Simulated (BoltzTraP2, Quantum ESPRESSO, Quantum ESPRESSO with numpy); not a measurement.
# Band extrema and thermoelectric coefficients of MgS, part 5 of 6

Aim: where do the bands of MgS have their extrema, how heavy are electrons and holes, and what Seebeck coefficient follows?

Quantum ESPRESSO 7.5; DFT PBEsol, scalar-relativistic, plane waves, GBRV ultrasoft pseudopotentials.

So far, gap on the ground-state mesh (eV): step 2 (a first look on a coarse mesh) 3.28; step 3 (relaxing cell and atoms, occupations fixed, SCF threshold …) 3.33. The relaxed cell has a = 5.648 Å (conventional setting).

### Step 7. Effective masses

Central differences along 13 directions give the curvature at each extremum. Two step lengths are used, which the caption names.

bands.in

```
&control
  verbosity = 'high'
   calculation = 'bands'
   prefix = 'x'
   outdir = './tmp'
   pseudo_dir = './pseudo'
/
&system
  nbnd = 16
   ibrav = 0
   nat = 2
   ntyp = 2
   ecutwfc = 45.0
   ecutrho = 270.0
   occupations = 'fixed'
/
&electrons
  diago_full_acc = .true.
  diago_thr_init = 1.0d-9
   conv_thr = 1.0d-12
   mixing_beta = 0.7
   electron_maxstep = 100
/
ATOMIC_SPECIES
 Mg     24.3050  Mg.upf
 S      32.0600  S.upf
CELL_PARAMETERS angstrom
     0.000000000    2.824188178    2.824188178
     2.824188178    0.000000000    2.824188178
     2.824188178    2.824188178    0.000000000
ATOMIC_POSITIONS crystal
 Mg     0.000000000   0.000000000   0.000000000
 S      0.750000000   0.750000000   0.750000000
K_POINTS crystal
 159
   0.000000000  0.000000000  0.000000000 1
   0.000000000  0.003595868  0.003595868 1
   0.003595868  0.000000000  0.003595868 1
   0.003595868  0.003595868  0.000000000 1
   0.002542663  0.002542663  0.005085325 1
  -0.002542663  0.002542663  0.000000000 1
   0.002542663  0.005085325  0.002542663 1
  -0.002542663  0.000000000  0.002542663 1
      [... 151 more points cut here ...]
```

On the command line:

```bash
OMP_NUM_THREADS=1 mpirun -n 4 pw.x -nk 4 -in bands.in > bands.out
```

Output:

```text
[banner, memory and clock lines left out]
Program PWSCF v.7.5

     Atomic positions and unit cell read from directory:
     ./tmp/x.save/

     Message from routine setup:
     using ibrav=0 with symmetry is DISCOURAGED, use correct ibrav instead

     G-vector sticks info

     bravais-lattice index     =            0
     lattice parameter (alat)  =       7.5476  a.u.
     unit-cell volume          =     304.0237 (a.u.)^3
     number of atoms/cell      =            2
     number of atomic types    =            2
     number of electrons       =        16.00
     number of Kohn-Sham states=           16
     kinetic-energy cutoff     =      45.0000  Ry
     charge density cutoff     =     270.0000  Ry
     Exchange-correlation= SLA  PW   PSX  PSC
                           (   1   4  10   8   0   0   0)

     celldm(1)=   7.547576  celldm(2)=   0.000000  celldm(3)=   0.000000
     celldm(4)=   0.000000  celldm(5)=   0.000000  celldm(6)=   0.000000

     crystal axes: (cart. coord. in units of alat)
               a(1) = (   0.000000   0.707107   0.707107 )
               a(2) = (   0.707107   0.000000   0.707107 )
               a(3) = (   0.707107   0.707107   0.000000 )

     reciprocal axes: (cart. coord. in units 2 pi/alat)
               b(1) = ( -0.707107  0.707107  0.707107 )
               b(2) = (  0.707107 -0.707107  0.707107 )
               b(3) = (  0.707107  0.707107 -0.707107 )

     PseudoPot. # 1 for Mg read from file:
     ./pseudo/Mg.upf
     Pseudo is Ultrasoft, Zval = 10.0
     Using radial grid of  821 points,  7 beta functions with:
                l(1) =   0
                l(2) =   0
                l(3) =   0
                l(4) =   1
                l(5) =   1
                l(6) =   2
                l(7) =   2
     Q(r) pseudized with  8 coefficients,  rinner =    1.200   1.200   1.200
                                                       1.200   1.200

     PseudoPot. # 2 for S  read from file:
     ./pseudo/S.upf
     Pseudo is Ultrasoft + core correction, Zval =  6.0
     Using radial grid of  907 points,  6 beta functions with:
                l(1) =   0
                l(2) =   0
                l(3) =   1
                l(4) =   1
                l(5) =   2
                l(6) =   2
     Q(r) pseudized with  8 coefficients,  rinner =    1.300   1.300   1.300
                                                       1.300   1.300

     atomic species   valence    mass     pseudopotential
     Mg               10.00    24.30500     Mg( 1.00)
     S                 6.00    32.06000     S ( 1.00)

     24 Sym. Ops. (no inversion) found

   Cartesian axes

     site n.     atom                  positions (alat units)
         1        Mg     tau(   1) = (   0.0000000   0.0000000   0.0000000  )
         2        S      tau(   2) = (   1.0606602   1.0606602   1.0606602  )

   Crystallographic axes

     site n.     atom                  positions (cryst. coord.)
         1        Mg     tau(   1) = (  0.0000000  0.0000000  0.0000000  )
         2        S      tau(   2) = (  0.7500000  0.7500000  0.7500000  )

     number of k points=   159
                       cart. coord. in units 2pi/alat
        k(    1) = (   0.0000000   0.0000000   0.0000000), wk =   0.0125786
        k(    2) = (   0.0050853  -0.0000000   0.0000000), wk =   0.0125786
        k(    3) = (  -0.0000000   0.0050853   0.0000000), wk =   0.0125786
        k(    4) = (   0.0000000  -0.0000000   0.0050853), wk =   0.0125786
        k(    5) = (   0.0035959   0.0035959   0.0000000), wk =   0.0125786
        k(    6) = (   0.0035959  -0.0035959   0.0000000), wk =   0.0125786
        [...]

                       cryst. coord.
        k(    1) = (   0.0000000   0.0000000   0.0000000), wk =   0.0125786
        k(    2) = (   0.0000000   0.0035959   0.0035959), wk =   0.0125786
        k(    3) = (   0.0035959   0.0000000   0.0035959), wk =   0.0125786
        k(    4) = (   0.0035959   0.0035959   0.0000000), wk =   0.0125786
        k(    5) = (   0.0025427   0.0025427   0.0050853), wk =   0.0125786
        k(    6) = (  -0.0025427   0.0025427  -0.0000000), wk =   0.0125786
        [...]

     Dense  grid:    22899 G-vectors     FFT dimensions: (  40,  40,  40)

     Smooth grid:    12339 G-vectors     FFT dimensions: (  36,  36,  36)

     Dynamical RAM for                 wfc:       0.38 MB

     Dynamical RAM for     wfc (w. buffer):       0.38 MB

     Dynamical RAM for           str. fact:       0.70 MB

     Dynamical RAM for           local pot:       0.00 MB

     Dynamical RAM for          nlocal pot:       0.88 MB

     Dynamical RAM for                qrad:       3.52 MB

     Dynamical RAM for          rho,v,vnew:       2.51 MB

     Dynamical RAM for           G-vectors:       1.40 MB

     Dynamical RAM for          h,s,v(r/c):       0.05 MB

     Dynamical RAM for          <psi|beta>:       0.01 MB

     Dynamical RAM for                 psi:       0.76 MB

     Dynamical RAM for                hpsi:       0.76 MB

     Dynamical RAM for                spsi:       0.76 MB

     Dynamical RAM for      wfcinit/wfcrot:       0.76 MB

     Dynamical RAM for           addusdens:      18.25 MB

     The potential is recalculated from file :
     ./tmp/x.save/charge-density

     Starting wfcs are    9 randomized atomic wfcs +    7 random wfcs

     Band Structure Calculation
     Davidson diagonalization with overlap

     Computing kpt #:     1  of    40 on this pool

     Computing kpt #:     2  of    40 on this pool

     Computing kpt #:     3  of    40 on this pool

     Computing kpt #:     4  of    40 on this pool

     Computing kpt #:     5  of    40 on this pool

     Computing kpt #:     6  of    40 on this pool

     Computing kpt #:     7  of    40 on this pool

     Computing kpt #:     8  of    40 on this pool

     Computing kpt #:     9  of    40 on this pool

     Computing kpt #:    10  of    40 on this pool

     Computing kpt #:    11  of    40 on this pool

     Computing kpt #:    12  of    40 on this pool

     Computing kpt #:    13  of    40 on this pool

     Computing kpt #:    14  of    40 on this pool

     Computing kpt #:    15  of    40 on this pool

     Computing kpt #:    16  of    40 on this pool

[...]
Computing kpt #:    33  of    40 on this pool

     Computing kpt #:    34  of    40 on this pool

     Computing kpt #:    35  of    40 on this pool

     Computing kpt #:    36  of    40 on this pool

     Computing kpt #:    37  of    40 on this pool

     Computing kpt #:    38  of    40 on this pool

     Computing kpt #:    39  of    40 on this pool

     Computing kpt #:    40  of    40 on this pool

     ethr =  1.00E-09,  avg # of iterations = 53.6

     End of band structure calculation

          k = 0.0000 0.0000 0.0000 (  1471 PWs)   bands (ev):

   -70.4134 -37.3775 -37.3775 -37.3775  -8.2874   3.0042   3.0042   3.0042
     6.3328  10.8659  10.8659  10.8659  13.7262  13.7262  16.6210  16.8041

          k = 0.0051-0.0000 0.0000 (  1471 PWs)   bands (ev):

   -70.4134 -37.3775 -37.3775 -37.3775  -8.2873   3.0034   3.0040   3.0040
     6.3338  10.8654  10.8663  10.8663  13.7244  13.7264  16.6207  16.8045

          k =-0.0000 0.0051 0.0000 (  1471 PWs)   bands (ev):

   -70.4134 -37.3775 -37.3775 -37.3775  -8.2873   3.0034   3.0040   3.0040
     6.3338  10.8654  10.8663  10.8663  13.7244  13.7264  16.6207  16.8045

          k = 0.0000-0.0000 0.0051 (  1471 PWs)   bands (ev):

   -70.4134 -37.3775 -37.3775 -37.3775  -8.2873   3.0034   3.0040   3.0040
     6.3338  10.8654  10.8663  10.8663  13.7244  13.7264  16.6207  16.8045

     [... levels at further points cut ...]
          k = 0.0110-0.0110-0.0110 (  1471 PWs)   bands (ev):

   -70.4134 -37.3775 -37.3775 -37.3775  -8.2859   2.9904   3.0033   3.0033
     6.3465  10.8618  10.8693  10.8693  13.7149  13.7149  16.6156  16.8074

     XML data file, pseudopotentials, collected wavefunctions
```

The job ended after 15 s (4 MPI ranks of Arm Neoverse V2, shared host; peak memory 0.08 GiB; 60 s of CPU time).

Numbers from this step:

| Item | Value |
| --- | --- |
| gap | 3.329 eV |
| least direct gap at the extrema | 3.329 eV |

Principal masses from central differences at 0.008 and 0.03 1/Å; none where several bands meet, where no mass tensor could be fitted or where the gap at the point is too small for a parabola; 0.04 and 0.08 1/Å away from Γ, where the plane-wave count jumps with k. Band extrema:

| band | point | k1 | k2 | k3 | valleys in the zone | degeneracy | E - E_VBM (eV) | direct gap there (eV) | m1 (m_e) | m2 (m_e) | m3 (m_e) | DOS mass of one valley (m_e) | conductivity mass (m_e) | non-parabolicity (1/eV) |
| --- | --- | --- | --- | --- | --- | --- | --- | --- | --- | --- | --- | --- | --- | --- |
| conduction | Γ | 0 | 0 | 0 | 1 | 1 | 3.329 | 3.329 | 0.25 | 0.25 | 0.25 | 0.25 | 0.25 | - |
| conduction | X | 0 | 0.5 | 0.5 | 3 | 1 | 3.704 | 4.758 | 0.383 | 0.383 | 0.6 | 0.445 | 0.435 | - |
| valence | Γ | 0 | 0 | 0 | 1 | 3 | 0 | 3.329 | - | - | - | - | - | - |

Cartesian directions of the cell. Directional masses, by row:

| band | point | branch from the edge | offset from the edge (eV) | m along 100 (m_e) | m along 010 (m_e) | m along 001 (m_e) | m along 110 (m_e) | m along 101 (m_e) | m along 011 (m_e) | m along 111 (m_e) |
| --- | --- | --- | --- | --- | --- | --- | --- | --- | --- | --- |
| conduction | Γ | 1 | 0 | 0.25 | 0.25 | 0.25 | 0.25 | 0.25 | 0.25 | 0.25 |
| conduction | X | 1 | 0 | 0.601 | 0.382 | 0.382 | 0.467 | 0.467 | 0.384 | 0.436 |
| valence | Γ | 1 | 0 | 1.45 | 1.45 | 1.45 | 19.5 | 19.5 | 19.5 | 3.8 |
| valence | Γ | 2 | 0 | 1.45 | 1.45 | 1.45 | 1.45 | 1.45 | 1.45 | 3.8 |
| valence | Γ | 3 | 0 | 0.314 | 0.314 | 0.314 | 0.262 | 0.262 | 0.262 | 0.248 |

Band alignment, in eV, zero at the valence-band maximum:

|  | energy (eV) |
| --- | --- |
| conduction Γ | 3.33 |
| conduction X | 3.71 |
| valence Γ | 0.00 |
| valence Γ | 0.00 |
| valence Γ | 0.00 |

The refined gap is 3.329 eV, within a few meV of the value on the ground-state mesh. The valence top is threefold here, which spin–orbit coupling would split.

### Step 8. Transport from the interpolated bands

The bands are interpolated by star functions and summed on a fine mesh. With rigid bands and one relaxation time τ, the Seebeck coefficient is free of τ and the conductivities scale with it.

This step: DFT PBEsol, scalar-relativistic, plane waves, GBRV ultrasoft pseudopotentials (Quantum ESPRESSO with numpy post-processing).

This step gave:

```
hole density-of-states mass at 300 K     : 6.05 m_e, all valleys
electron density-of-states mass at 300 K : 0.259 m_e, all valleys; rough where light
gap used                                 : 3.329 eV
```

Rigid bands, constant relaxation time; rows that the mesh does not resolve are left out; x, y and z agree. Transport, by row, the first 40 of 48 rows:

| T (K) | doping (cm^-3, + holes) | mu - E_VBM (eV) | S x (uV/K) | sigma/tau x (1/(Ω m s)) | kappa_e/tau x (W/(m K s)) | S² sigma/tau x (W/(m K² s)) | R_H, B along z (cm³/C) | Lorenz number (1e-8 V²/K²) | conductivity mass (m_e) | minority/majority carriers | mean S with tau ~ 1/DOS (uV/K) |
| --- | --- | --- | --- | --- | --- | --- | --- | --- | --- | --- | --- |
| 300 | -1.00e21 | 3.967 | -29.1 | 6.42e19 | 4.65e14 | 5.44e10 | -0.00628 | 2.41 | 0.439 | 8.50e-68 | -12.9 |
| 300 | -3.00e20 | 3.772 | -47.5 | 2.32e19 | 1.75e14 | 5.25e10 | -0.0211 | 2.51 | 0.364 | 5.30e-64 | 13.4 |
| 300 | -1.00e20 | 3.611 | -39.7 | 9.22e18 | 6.85e13 | 1.45e10 | -0.0624 | 2.48 | 0.305 | 8.30e-61 | -11.3 |
| 300 | -3.00e19 | 3.458 | -76.3 | 3.07e18 | 2.06e13 | 1.79e10 | -0.209 | 2.23 | 0.275 | 1.00e-57 | -43 |
| 300 | -1.00e19 | 3.384 | -138.2 | 1.07e18 | 6.46e12 | 2.04e10 | -0.624 | 2.01 | 0.264 | 5.40e-56 | -98.1 |
| 300 | -3.00e18 | 3.334 | -228.5 | 3.25e17 | 1.83e12 | 1.70e10 | -2.07 | 1.88 | 0.26 | 1.20e-54 | -179.7 |
| 300 | -1.00e18 | 3.3 | -319 | 1.09e17 | 5.96e11 | 1.11e10 | -6.22 | 1.83 | 0.26 | 1.30e-53 | -267.3 |
| 300 | -1.00e17 | 3.238 | -515.5 | 1.09e16 | 5.90e10 | 2.89e9 | -62.2 | 1.81 | 0.259 | 1.50e-51 | -462.4 |
| 300 | 1.00e17 | 0.2127 | 911.8 | 1.94e15 | 1.01e10 | 1.62e9 | 51.9 | 1.74 | 1.45 | 1.50e-51 | 876.6 |
| 300 | 1.00e18 | 0.1531 | 713.4 | 1.94e16 | 1.01e11 | 9.89e9 | 5.19 | 1.74 | 1.45 | 1.50e-53 | 678.2 |
| 300 | 3.00e18 | 0.1247 | 618.8 | 5.83e16 | 3.04e11 | 2.23e10 | 1.73 | 1.74 | 1.45 | 1.70e-54 | 583.6 |
| 300 | 1.00e19 | 0.0934 | 515.1 | 1.94e17 | 1.01e12 | 5.15e10 | 0.519 | 1.74 | 1.45 | 1.50e-55 | 480 |
| 300 | 3.00e19 | 0.0644 | 420.8 | 5.82e17 | 3.05e12 | 1.03e11 | 0.173 | 1.75 | 1.45 | 1.60e-56 | 385.8 |
| 300 | 1.00e20 | 0.0316 | 318.4 | 1.93e18 | 1.03e13 | 1.96e11 | 0.0515 | 1.77 | 1.46 | 1.40e-57 | 283.8 |
| 300 | 3.00e20 | -0.0019 | 227.6 | 5.73e18 | 3.15e13 | 2.97e11 | 0.0169 | 1.83 | 1.48 | 1.20e-58 | 194.2 |
| 300 | 1.00e21 | -0.0505 | 137.4 | 1.86e19 | 1.11e14 | 3.50e11 | 0.00492 | 1.99 | 1.52 | 5.70e-60 | 108 |
| 600 | -1.00e21 | 3.959 | -57.1 | 6.36e19 | 8.96e14 | 2.08e11 | -0.00629 | 2.35 | 0.443 | 5.60e-34 | -21.8 |
| 600 | -3.00e20 | 3.752 | -86.1 | 2.28e19 | 3.57e14 | 1.69e11 | -0.0212 | 2.61 | 0.371 | 1.00e-31 | 18.3 |
| 600 | -1.00e20 | 3.59 | -91.8 | 8.96e18 | 1.46e14 | 7.55e10 | -0.063 | 2.71 | 0.315 | 7.10e-30 | -20.1 |
| 600 | -3.00e19 | 3.439 | -142 | 2.96e18 | 4.00e13 | 5.98e10 | -0.209 | 2.25 | 0.285 | 4.40e-28 | -86.7 |
| 600 | -1.00e19 | 3.349 | -219.2 | 1.02e18 | 1.26e13 | 4.91e10 | -0.627 | 2.05 | 0.276 | 7.60e-27 | -163.2 |
| 600 | -3.00e18 | 3.274 | -316.6 | 3.10e17 | 3.66e12 | 3.11e10 | -2.09 | 1.96 | 0.272 | 1.10e-25 | -259.1 |
| 600 | -1.00e18 | 3.214 | -409.4 | 1.04e17 | 1.21e12 | 1.74e10 | -6.26 | 1.94 | 0.271 | 1.00e-24 | -351.3 |
| 600 | -1.00e17 | 3.093 | -607 | 1.04e16 | 1.20e11 | 3.83e9 | -62.6 | 1.93 | 0.271 | 1.10e-22 | -548.6 |
| 600 | 1.00e17 | 0.4771 | 999.8 | 1.83e15 | 1.99e10 | 1.83e9 | 48.2 | 1.81 | 1.54 | 1.10e-22 | 958.3 |
| 600 | 1.00e18 | 0.358 | 801.4 | 1.83e16 | 1.99e11 | 1.18e10 | 4.82 | 1.81 | 1.54 | 1.10e-24 | 759.8 |
| 600 | 3.00e18 | 0.3012 | 706.8 | 5.50e16 | 5.96e11 | 2.75e10 | 1.61 | 1.81 | 1.54 | 1.20e-25 | 665.2 |
| 600 | 1.00e19 | 0.2388 | 603.1 | 1.83e17 | 1.99e12 | 6.66e10 | 0.482 | 1.81 | 1.54 | 1.10e-26 | 561.5 |
| 600 | 3.00e19 | 0.1816 | 508.6 | 5.49e17 | 5.97e12 | 1.42e11 | 0.161 | 1.81 | 1.54 | 1.20e-27 | 467 |
| 600 | 1.00e20 | 0.1181 | 405.4 | 1.83e18 | 1.99e13 | 3.01e11 | 0.0481 | 1.82 | 1.54 | 1.00e-28 | 364 |
| 600 | 3.00e20 | 0.0576 | 312.4 | 5.46e18 | 6.03e13 | 5.33e11 | 0.0159 | 1.84 | 1.55 | 1.10e-29 | 271.3 |
| 600 | 1.00e21 | -0.0177 | 214.4 | 1.80e19 | 2.06e14 | 8.27e11 | 0.00468 | 1.91 | 1.57 | 7.50e-31 | 174.2 |
| 900 | -1.00e21 | 3.946 | -82.6 | 6.27e19 | 1.29e15 | 4.27e11 | -0.0063 | 2.29 | 0.45 | 1.50e-22 | -24.1 |
| 900 | -3.00e20 | 3.722 | -121.3 | 2.22e19 | 5.20e14 | 3.26e11 | -0.0213 | 2.61 | 0.382 | 8.90e-21 | 1.9 |
| 900 | -1.00e20 | 3.554 | -147.2 | 8.51e18 | 2.16e14 | 1.84e11 | -0.0638 | 2.82 | 0.331 | 2.30e-19 | -43.5 |
| 900 | -3.00e19 | 3.4 | -207.1 | 2.79e18 | 6.49e13 | 1.20e11 | -0.212 | 2.58 | 0.303 | 5.70e-18 | -123 |
| 900 | -1.00e19 | 3.292 | -287.4 | 9.59e17 | 2.10e13 | 7.92e10 | -0.634 | 2.44 | 0.294 | 6.90e-17 | -207.9 |
| 900 | -3.00e18 | 3.189 | -386.1 | 2.91e17 | 6.23e12 | 4.34e10 | -2.11 | 2.38 | 0.291 | 8.60e-16 | -307.7 |
| 900 | -1.00e18 | 3.102 | -479.3 | 9.73e16 | 2.07e12 | 2.23e10 | -6.33 | 2.36 | 0.29 | 8.00e-15 | -401.2 |
| 900 | -1.00e17 | 2.922 | -677 | 9.74e15 | 2.06e11 | 4.47e9 | -63.3 | 2.35 | 0.289 | 8.10e-13 | -599.1 |

Mean of the diagonal. The Seebeck coefficient by p-type doping:

| p-type doping (cm^-3) | 300 K (μV/K) | 600 K (μV/K) | 900 K (μV/K) |
| --- | --- | --- | --- |
| 1.0e17 | 912 | 1000 | 1052 |
| 1.0e18 | 713 | 801 | 854 |
| 3.0e18 | 619 | 707 | 759 |
| 1.0e19 | 515 | 603 | 656 |
| 3.0e19 | 421 | 509 | 561 |
| 1.0e20 | 318 | 405 | 458 |
| 3.0e20 | 228 | 312 | 364 |
| 1.0e21 | 137 | 214 | 263 |

Density of states against energy, zero at the valence-band maximum; read off at these points:

| energy (eV) | density of states (states/eV/cell) |
| --- | --- |
| -1.4 | 1.44 |
| -1.2 | 1.96 |
| -1.0 | 2.98 |
| -0.8 | 3.03 |
| -0.6 | 3.12 |
| -0.4 | 3.32 |
| -0.2 | 1.87 |
| 0.0 | 0.311 |
| 0.2 | 0 |
| 0.4 | 0 |
| 0.6 | 0 |
| 0.8 | 0 |
| 1.0 | 0 |
| 1.2 | 0 |
| 1.4 | 0 |
| 1.6 | 0 |
| 1.8 | 0 |
| 2.0 | 0 |
| 2.2 | 0 |
| 2.4 | 0 |
| 2.6 | 0 |
| 2.8 | 0 |
| 3.0 | 0 |
| 3.2 | 0 |
| 3.4 | 0.0110 |
| 3.6 | 0.025 |
| 3.8 | 0.128 |
| 4.0 | 0.230 |
| 4.2 | 0.325 |
| 4.4 | 0.425 |
| 4.6 | 0.549 |
| 4.8 | 0.690 |

Settings: bands on 20×20×20 points, 1607 star functions (5 a point), sums on 120×120×120; no shift of the gap.

The thermal density-of-states mass of electrons, 0.26 mₑ, agrees with 0.25 mₑ from the curvature and the valley count.

(Part 5 of 6 ends here.)

[Launcher and loader lines and one remark on files are left out of these logs.]

[Logs are printed without paths, hosts, clocks, repeated set-up lines and the standing remarks that a program may print on its own settings, such as how far it seeks lower states.]

[Hosts, paths, dates, database ids (printed as entryN), source tags and the programs' standing remarks are cut or masked in the printed files.]
